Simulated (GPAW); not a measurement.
N on a O site in Li3BrO, Li K edge of atom 19, with 2 O at 2.03 Å (linear; 4.5 Å from the defect atom). Method: GPAW, PBE, excited-electron core hole (neutral cell), 20-atom cell with 7.0 Å between holes, 5×5×5 k points, dipole transitions, Gaussian full width 0.9 eV up to 4 eV, rising linearly to 3.5 eV at 25 eV.

```
Br N O Li
1.0
     4.05600    4.05600    4.05600
    -4.05600    4.05600   -4.05600
    -4.05600    4.05600    4.05600
Br N O Li
4 1 3 12
Direct
  0.50000 0.00000 0.00000
  0.00000 0.50000 0.00000
  0.50000 0.50000 0.50000
  0.00000 0.00000 0.50000
  0.00000 0.00000 0.00000
  0.50000 0.50000 0.00000
  0.00000 0.50000 0.50000
  0.50000 0.00000 0.50000
  0.00000 0.74328 0.25672
  0.50000 0.25000 0.25000
  0.00000 0.25672 0.74328
  0.50000 0.75000 0.75000
  0.25672 0.25672 0.00000
  0.74328 0.74328 0.00000
  0.25000 0.75000 0.50000
  0.75000 0.25000 0.50000
  0.25672 0.00000 0.74328
  0.75000 0.50000 0.75000
  0.25000 0.50000 0.25000
  0.74328 0.00000 0.25672
```

Energy from the lowest empty level; a common scale on which the isotropic spectrum has a mean of 1 over the first 20 eV.

```
E (eV)  curve 1  curve 2
  -2.0     0.00     0.00
  -1.4     0.00     0.00
  -0.8     0.00     0.02
  -0.2     0.02     0.67
   0.4     0.08     3.20
   1.0     0.10     4.45
   1.6     0.17     2.63
   2.2     0.84     1.12
   2.8     1.58     0.75
   3.4     1.17     1.36
   4.0     0.53     1.20
   4.6     0.50     0.75
   5.2     0.84     0.76
   5.8     1.77     0.74
   6.4     3.31     0.50
   7.0     4.05     0.62
   7.6     3.08     0.95
   8.2     1.91     0.86
   8.8     1.59     0.60
   9.4     1.79     0.58
  10.0     1.82     0.67
  10.6     1.47     0.73
  11.2     1.01     0.71
  11.8     0.68     0.67
  12.4     0.48     0.66
  13.0     0.37     0.69
  13.6     0.36     0.76
  14.2     0.40     0.89
  14.8     0.44     1.03
  15.4     0.43     1.09
  16.0     0.39     1.02
  16.6     0.36     0.83
  17.2     0.34     0.62
  17.8     0.33     0.47
  18.4     0.33     0.39
  19.0     0.33     0.38
  19.6     0.32     0.39
  20.2     0.32     0.41
  20.8     0.31     0.41
  21.4     0.31     0.40
  22.0     0.31     0.39
  22.6     0.33     0.39
  23.2     0.35     0.41
  23.8     0.37     0.44
  24.4     0.37     0.49
  25.0     0.35     0.55
  25.6     0.33     0.60
```

Q: The curves are for the electric vector along different Cartesian axes of the cell as given, for this one atom. Which is which?

Curve 1: along x, main maxima 2.9 eV (1.59), 6.9 eV (4.06) and 9.8 eV (1.86). Curve 2: along y, main maxima 0.9 eV (4.50), 3.6 eV (1.43) and 15.4 eV (1.09). A K edge sees empty p states on the absorber. Each direction probes the empty orbitals that point along it. The hole lies in one spin channel, while the script sums the empty states of both and takes the lower zero; where the two channels are split, this blurs and shifts the curve. The cell shows no gap over 0.35 eV; the host's own band filling, the defect's levels or the functional may be the cause.

Run times and hardware (GPAW, PBE, spin-polarised, Li12Br4NO3, 20 atoms, cutoff 450 eV), all on 4 MPI ranks of Arm Neoverse V2, shared host:

| run | k-mesh | spectrum's k-mesh | empty bands | core hole | wall time |
| --- | --- | --- | --- | --- | --- |
| SCF | 5×5×5 | – | – | – | 54 s |
| core-level spectrum | 4×4×4 | 5×5×5 | 126 | XCH | 4.6 min |

[Banner, clock and machine lines of the logs are left out without a mark of their own.]

[Logs are printed without paths, hosts, clocks, repeated set-up lines and the standing remarks that a program may print on its own settings, such as how far it seeks lower states.]

[Hosts, paths, dates, database ids (printed as entryN), source tags and the programs' standing remarks are cut or masked in the printed files.]

[Lists of maxima count a maximum above −3 eV only where it reaches 4 % of the highest in the window and stands out from its surroundings by 2 % of it (1.5 % where it reaches 55 %); shoulders and weaker maxima are passed over, and of the rest the first, up to two pre-edge ones and the few strongest are named.]
